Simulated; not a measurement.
# ThSiO4 (I4_1/amd): O_i (4-fold void), q = +1, part 2 of 2

How does the lattice of ThSiO4 (I4_1/amd) respond to O_i (4-fold void) at charge +1, and which states lie at the filling edge? The model is a cell of 48 host atoms with 1 O put in.

Plane-wave PAW DFT, PBEsol; relaxation and single points of a defect supercell at fixed charge in a uniform background.

So far. Step 2 (Relaxing the atoms, PBEsol): Among the atoms that came to bonding distance: O18–O49 1.39 Å (from 2.01).

## Step 3: Single point

Level of this step: plane-wave PAW DFT, PBEsol; single point of a charged defect supercell on the structure relaxed with PBEsol.

This run also reports how far each state near the gap is spread, and the spin density at the nuclei.

Input file qp1_M1.point/input.yaml:

```yaml
crystal:
  checkpoint: "../qp1_M1.relax.run"
  host: checkpoint
total_charge: 1
basis:
  ecutwfc: 420
  xc_grid: 2
hamiltonian:
  xc: pbesol
kpoints:
  mp_grid: { grid: [1, 1, 1], shift: [0.25, 0.25, 0.25] }
magnetization:
  spin_polarized: true
  initial_magnetization: 1
  spin_locking: { lock_magnetization: hard }
scf:
  occupations: { method: fixed }
  max_iter: 60
output:
  forces: true
  eigenvalues: true
  charged_corrections:
    epsilon: [3.7, 3.7, 3.93]
    static_epsilon: [13.47, 13.47, 11.97]
    defect_position: [0.5367, 0.5883, 0.7133]
  eigenstates: { localisation: true }
  populations: true
  efg: {}
checkpoint:
  read: "../qp1_M1.relax.run"
  write: "../qp1_M1.point.run"
  compress: false
  write_wavefunctions: false
  write_every: 100000
```

The run is started by

```
$ dft run input.yaml --threads 4 --pin off --max-ram 7536MiB --backend cpu --events-out ev --progress --plain --runs-dir out
```

Numbers of over 12 decimals in the logs are rounded to 6 here.

The log of the run:

```text
[...]
crystal.checkpoint: the structure is that of <dir>, a `relax` run, at its step 16: its result, under pbesol at a charge of 1 e; 49 atoms read, 0 with a starting moment; crystal.structure_sha256 for this input is
Th: projections on atomic orbitals take those of the free atom [Xe 4f14 5d10] 5f0 6s2 6p6 6d2 7s2, of charge +0.00 (hamiltonian.pseudopotentials.projection_atoms); [...]
Th: output.efg is read without spin–orbit coupling, which moves field gradients at and beside such atoms by some per cent and up to a factor of two; PAW files take it under magnetization.noncollinear and magnetization.spin_orbit
[...]
Crystal: 49 atoms, lattice volume = 640.664 Å³
Basis set: ecut = 420 eV, 12505 PW (Γ), exchange–correlation on 128×128×144 points (8 copies of the dense FFT grid, shifted against one another)
Bands: 212, of which v1, the nominal top of the filled ones, is band 163 counted from 1 (162 counted from 0)
Symmetry: 1 space group operations
[...]
k-points: 1
[...]
Stability of the state it starts from, as read at its close in the collinear treatment: not read negative (Ritz values of 1 − χ₀K, real part plus size of imaginary part, from 1.0 to 1.1, by its mixing steps under no symmetry); [...]
Starting moments: Σ|m| = 1 μB on 49 of 49 sites; this step starts from the density that it was given
[...]
SCF iter   1: F=—  HF=-128014.801869 eV  |F-HF|=—  |Δ(HF+E_count)|=         —  Δρ=5.78e-7 (↑5.48e-7 ↓5.78e-7)  dr2=7.19e-9  dr2_m=2.00e-10  M=1.000 μB ∫|m|=1.096 μB  β_m=0.30  ethr=6.95e-12  ⟨swp⟩=3.5  Hψ=1034  notcnv=0
[...]
SCF iter   2: F=-128014.801869 eV  HF=-128014.801869 eV  |F-HF|=1.95e-9  |Δ(HF+E_count)|=  5.53e-10  Δρ=3.60e-7 (↑3.29e-7 ↓3.60e-7)  dr2=2.86e-9  dr2_m=1.55e-10  M=1.000 μB ∫|m|=1.096 μB  ethr=2.21e-12  ⟨swp⟩=2.0  Hψ=741  notcnv=0
SCF 1 converged in 2 iterations: F = -128014.801869 eV  dr2 = 2.86e-9
[...]
SCF converged after 2 iterations
[...]
Magnetization: 1.0000 μB (163.0000 up, 162.0000 down)
Absolute magnetization: 1.0984 μB (∫|ρ↑−ρ↓|, with the PAW one-centre terms)
[...]
Per-site moments (μB) at R_I (Å): [(0.000201809, 0.971759), (0.000412951, 0.968638), (-0.000386923, 0.971426), [... 46 left out ...]
Free energy (F): -128014.801869 eV
[...]
Internal energy: -128014.801869 eV  (E = F + TS)
E sigma→0 (E₀):  -128014.801869 eV
Fermi energy:    7.684494 (↑ 7.659823, ↓ 7.684494) eV
[...]
--- Forces (eV/Å), atoms counted from 1 ---
  atom   1  Th     0.00006448     0.00048844     0.00083701
  atom   2  Th    -0.00318495    -0.00121478    -0.00033013
  atom   3  Th    -0.00208545     0.00031070     0.00015345
  [... 2 atoms left out ...]
  atom   6  Th     0.00122160    -0.00312034     0.00504798
  [... 9 atoms left out ...]
  atom  16  Si     0.00187550     0.00167343    -0.00129505
  [... 1 atom left out ...]
  atom  18  O     -0.00260461    -0.01261741    -0.00129139
  [... 5 atoms left out ...]
  atom  24  O     -0.00011729    -0.00064357     0.00079162
  [... 1 atom left out ...]
  atom  26  O     -0.00133962     0.00133487     0.00126790
  [... 8 atoms left out ...]
  atom  35  O      0.00033493     0.00011496     0.00052534
  [... 3 atoms left out ...]
  atom  39  O      0.00045163     0.00144707    -0.00022651
  [... 7 atoms left out ...]
  atom  47  O     -0.00015322    -0.00060109    -0.00028379
  [... 1 atom left out ...]
  atom  49  O      0.00077276     0.01402585     0.00318991
  max |Σ_I F_I| component: 1.60e-5 eV/Å
--- PAW observables at the nuclei: V_zz in 10²¹ V/m², potentials from the cell's mean, atoms counted from 1 ---
  [... 4 lines on atoms farther from the defect left out ...]
  atom   3  Th V_zz =   -12.197410   η = 0.3523   by run symmetry: allowed
            electrostatic potential = -20415.136205 V   contact ρ = 31035284.200907 e/Å³   contact ρ_s (e/Å³): all electrons -0.067038, valence -0.074134
  [... 4 lines on atoms farther from the defect left out ...]
  atom   6  Th V_zz =   +28.867068   η = 0.2031   by run symmetry: allowed
[...]
atom  16  Si V_zz =    -1.961440   η = 0.3817   by run symmetry: allowed
[...]
atom  18  O  V_zz =   +20.155248   η = 0.1273   by run symmetry: allowed
[...]
atom  24  O  V_zz =    -4.088125   η = 0.9587   by run symmetry: allowed
[...]
atom  26  O  V_zz =    +4.359314   η = 0.2394   by run symmetry: allowed
[...]
atom  35  O  V_zz =    +4.931294   η = 0.2220   by run symmetry: allowed
[...]
atom  39  O  V_zz =    +4.453644   η = 0.1213   by run symmetry: allowed
[...]
atom  47  O  V_zz =    +5.030411   η = 0.0938   by run symmetry: allowed
[...]
atom  49  O  V_zz =   +25.338138   η = 0.8909   by run symmetry: allowed
[...]
F Makov-Payne    = n/a  (the rows are of the electrons' constant alone; dft place-levels tells what screens the charge)
[...]
--- Band table (eV) ---
[...]
--- Löwdin populations: 49 sites ---
  site symbol       q [e]    m [muB]
     0     Th     10.7739     0.0002
     1     Th     10.7862    -0.0001
     2     Th     10.7702    -0.0018
  [... 2 atoms left out ...]
     5     Th     10.8226    -0.0135
  [... 9 atoms left out ...]
    15     Si      2.3531    -0.0039
  [... 1 atom left out ...]
    17      O      6.2033     0.2357
  [... 5 atoms left out ...]
    23      O      6.5856     0.1107
  [... 1 atom left out ...]
    25      O      6.6229     0.0471
  [... 8 atoms left out ...]
    34      O      6.6314     0.0039
  [... 3 atoms left out ...]
    38      O      6.6193     0.0311
  [... 7 atoms left out ...]
    46      O      6.6238     0.0040
  [... 1 atom left out ...]
    48      O      6.1064     0.4470
  spilling = 0.007180 (of n_electrons = 325.000000)
```

The job ended after 20 s (4 threads of Arm Neoverse V1, shared host; peak memory 1.6 GiB; 69 s of CPU time).

From eigenstates.tsv, first k-point; energies on the run's zero. The participation number counts the atoms that a state is spread over, of 49; bands count from 0.

```tsv
spin	band	energy (eV)	occupation	participation	largest share on	share
down	156	7.374	1.00	22.2	O25	0.11
down	157	7.438	1.00	22.7	O49	0.09
down	158	7.514	1.00	19.7	O17	0.09
down	159	7.618	1.00	20.0	O17	0.07
down	160	7.643	1.00	21.6	O46	0.08
down	161	7.684	1.00	26.5	O35	0.09
down	162	8.085	0.00	4.4	O49	0.40
down	163	12.830	0.00	11.4	Th4	0.19
down	164	12.931	0.00	4.5	Th4	0.45
down	165	13.012	0.00	8.1	Th2	0.28
down	166	13.066	0.00	7.3	Th4	0.32
up	157	7.381	1.00	27.8	O25	0.07
up	158	7.433	1.00	24.4	O24	0.09
up	159	7.516	1.00	22.8	O17	0.08
up	160	7.609	1.00	21.2	O19	0.06
up	161	7.633	1.00	21.5	O46	0.07
up	162	7.660	1.00	27.4	O35	0.08
up	163	12.820	0.00	13.2	Th4	0.17
up	164	12.925	0.00	5.0	Th4	0.42
up	165	12.978	0.00	10.9	Th2	0.16
up	166	13.042	0.00	10.5	Th4	0.20
up	167	13.089	0.00	11.1	Th4	0.20
```

Under PBEsol at one point at (¼, ¼, ¼), the highest filled state is spin down, spread over 27 of 49 atoms, and the lowest empty one, 0.40 eV above it, is spin down, spread over 4 of 49 atoms.

Valence electrons by atom (Löwdin), nearest atoms first, with the excess over far atoms of the same element, which can also hold differences between inequivalent host sites (the log counts sites from 0):

```tsv
atom	distance from the centre (Å)	electrons	excess
O49	1.09	6.106	-0.516
O26	2.01	6.623	0.001
O39	2.05	6.619	-0.003
O35	2.10	6.631	0.009
O18	2.23	6.203	-0.419
Th3	2.44	10.770	-0.009
Th6	2.49	10.823	0.043
O24	2.90	6.586	-0.036
```

The largest moments in the atoms' spheres: O49 0.30, O18 0.16, O24 0.09, O26 0.04, O21 0.03, O39 0.02 μB.

Isotropic hyperfine couplings from the contact spin densities (Fermi contact term with core polarisation, no dipolar part), the largest:

```tsv
atom	isotope	distance from the centre (Å)	contact spin density (e/Å³)	A (MHz)
O49	17O	1.09	0.136	-12.2
O18	17O	2.23	0.123	-11.1
O24	17O	2.90	0.107	-9.6
Th4	229Th	3.70	-0.412	-8.8
Si11	29Si	3.14	-0.0465	6.1
Th6	229Th	2.49	-0.271	-5.8
O26	17O	2.01	0.0562	-5.0
Si16	29Si	2.92	-0.0361	4.8
Si13	29Si	3.27	-0.0220	2.9
O39	17O	2.05	0.0274	-2.5
```

From the caveats of place-levels on the PBEsol run of this state at one point at (¼, ¼, ¼), each cut to its opening words:

- charge +1 (1 μB): its alignment with the host at atomic sites is doubtful: the mean over the far sites moves by -0.0948 eV from their farther parts to their nearer, more than [...]
- charge +1 (1 μB): its displacements don't fall off away from the defect: farther atoms stand 0.03 Å off the host's places

## Step 4: Summary of results

```json
{
  "charge": "+1",
  "total moment": "1.00 μB, locked in the input",
  "energy gained in the first finished relaxation of this state as set up": "4.18 eV, from the start as set up",
  "largest displacement from the places given at the start": "1.08 Å",
  "neighbours of O49": "O 1.39, Si 2.42, O 2.45, Th 2.47, O 2.68, Th 2.71, O 2.72, O 2.73, O 2.77 Å",
  "correction by place-levels, image charge and alignment (PBEsol)": "0.27 eV",
  "highest filled state at the first k-point": "spin down, spread over 27 of 49 atoms",
  "lowest empty state at the first k-point": "0.40 eV above it, spin down, spread over 4 of 49 atoms",
  "largest moment in an atom's sphere": "0.30 μB on O49",
  "largest contact hyperfine coupling": "-12.2 MHz (17O, O49)"
}
```

**Reading.** At charge +1 the cell relaxes by 4.18 eV from its start (a figure that depends in part on that start) in its first finished relaxation; after the last one (PBEsol) atoms stand up to 1.08 Å from the places given at the start; at the first k-point the highest filled state is spread over 27 of 49 atoms and the lowest empty one lies 0.40 eV above it. place-levels (PBEsol) holds charge +1 at 1 μB, and puts (+1/0) at 0.03 eV above the valence top, with a gap of 4.98 eV. The energy fell by 4.181 eV from the randomly displaced start; against the sites as typed, O49 ends farthest off, by 1.08 Å, once the mean shift is taken out. O49 ends 1.09 Å from where it was put, so the defect's name tells the start alone. Against a neutral run at the same places, place-levels reads the difference in charge as narrow (1.30 Å where it is widest against the cell, wide from 1.36 Å); the carrier so read can be that of either run. Keep in mind: one k-point off the zone centre stands for the whole zone; PBEsol makes the gap too small and tends to spread out bound carriers; spin–orbit coupling, which can matter with heavy atoms, is left out.

[Logs are printed without paths, hosts, clocks, repeated set-up lines and the standing remarks that a program may print on its own settings, such as how far it seeks lower states.]

[Hosts, paths, dates, database ids (printed as entryN), source tags and the programs' standing remarks are cut or masked in the printed files.]

[A defect's name tells the site on which it was built; relaxed atoms can leave that site.]

[For some hosts the program warned that the k-mesh of the response run may be too coarse for force constants and the static dielectric constant; such warnings are not shown here.]
